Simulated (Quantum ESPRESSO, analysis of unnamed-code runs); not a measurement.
Some values are withheld and marked by numbers in brackets.

### SnO2 (P4_2/mnm):F_O (−1), modes by finite differences (Quantum ESPRESSO)

The cell holds 72 atoms: 24 Sn, 47 O and 1 F. Its edges and angles: a = 9.635 Å, b = 9.635 Å, c = 9.709 Å, α = 90.0°, β = 90.0°, γ = 90.0°. It derives from SnO2. Nearest the centre at fractional (0.403, 0.597, 0.500): F28 at 0.04 Å, Sn68 at 2.21 Å, Sn62 at 2.22 Å, Sn25 at 2.24 Å, O45 at 2.60 Å, O71 at 2.91 Å, O65 at 2.92 Å, O18 at 2.92 Å. The cell carries charge −1.

| Property | Result |
| --- | --- |
| method | Quantum ESPRESSO plane-wave DFT, PBE, GBRV 1.5 PBE potentials; relaxation of all atoms of a defect supercell at fixed charge in a uniform background (and 2 further levels or steps) |
| program | Quantum ESPRESSO 7.5 and analysis of the unnamed code runs 0.2.0 |
| settings of one run | cutoff 612.256 eV, 321 bands, valence Sn: 14.0, F: 7.0, O: 6.0 e, potential kinds Sn: us, F: us, O: us |
| cost | 25 runs, 54 min in all on 4 MPI ranks of Arm Neoverse V1, shared host (the runs of this entry) |
| notes | Limits: harmonic modes at zero temperature, one cell at the zone centre, and PBE’s own bond lengths, which move frequencies by a few per cent; hydrogen in a bridge or a short hydrogen bond is strongly anharmonic, and modes on the outer displaced atoms depend on the cut. |
| atoms displaced | 4 |
| highest modes | 374, 286, 285, 260 cm⁻¹ |
| highest mode lies on | [1] |

Fill in the bracketed values.

[1] highest mode lies on (Sn24O47F (F_O)): F28, share 0.97. The highest mode lies at 374 cm⁻¹, with a share of 0.97 on F28.

[Hosts, paths, dates, database ids (printed as entryN), source tags and the programs' standing remarks are cut or masked in the printed files.]
